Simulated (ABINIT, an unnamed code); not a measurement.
Two runs on NaHF2 (R-3m).

```
Na H F
1.0
     1.73700    1.00286    4.58333
    -1.73700    1.00286    4.58333
     0.00000   -2.00571    4.58333
Na H F
1 1 2
Direct
  0.00000 0.00000 0.00000
  0.50000 0.50000 0.50000
  0.41760 0.41760 0.41760
  0.58240 0.58240 0.58240
```

The cell and positions come from the Crystallography Open Database and are kept as given unless a step says otherwise.

The first (ABINIT, G0W0 on PBEsol, norm-conserving files, 4×4×4 mesh, 43 bands, screening to 114.3 eV, Godby-Needs plasmon pole) moved the gap on the mesh from 6.93 eV to 11.47 eV.

What gap does the second give (ABINIT, G0W0 on PBEsol, norm-conserving files, 4×4×4 mesh, 89 bands, screening to 176.9 eV, Godby-Needs plasmon pole)?

11.38 eV, that is −0.09 eV from the first. More bands and a higher cutoff deepen the correlation part, unequally for the two edges.

In the G0W0 run levels were corrected at 2 k points alone, so a gap called «on the mesh» is the least over those, and an edge elsewhere would be missed.

Measured cost of this study's runs, whether or not they are used above (ABINIT, PBEsol, NaHF2, 4 atoms, cutoff 38 Ha), all on 4 MPI ranks of Intel Xeon 6975P-C (Granite Rapids), shared host:

| run | k-mesh | bands | screening cutoff | frequencies | wall time |
| --- | --- | --- | --- | --- | --- |
| SCF | 8×8×8 | – | – | – | 60 s |
| states at fixed density | 4×4×4 | 97 | – | – | 34 s |
| screening | 4×4×4 | 43 | 4.2 Ha | plasmon pole | 37 s |
| G0W0 self-energy | 4×4×4 | 43 | 4.2 Ha | plasmon pole | 4.2 s |
| screening | 4×4×4 | 89 | 6.5 Ha | plasmon pole | 2.3 min |
| G0W0 self-energy | 4×4×4 | 89 | 6.5 Ha | plasmon pole | 11 s |

Each time is that of one step. Some steps read the files of earlier runs, which need not all be listed here.

[Paths, hosts, dates, memory and timing lines, banners, echoed tables and standing remarks are left out of the program output.]

[Logs are printed without paths, hosts, clocks, repeated set-up lines and the standing remarks that a program may print on its own settings, such as how far it seeks lower states.]

[Runs of the session that timed out or met a known fault of the program may be left out.]

[Hosts, paths, dates, database ids (printed as entryN), source tags and the programs' standing remarks are cut or masked in the printed files.]

[G0W0 gaps are taken among the corrected bands and points alone; a level outside them can change the order at an edge.]

[Where the unnamed code stands beside ABINIT at settings called matched, ABINIT's density can come from a denser mesh and the files from another edition; pairs whose starting gaps differed by over 0.03 eV were left out, so agreement reads better than it is.]
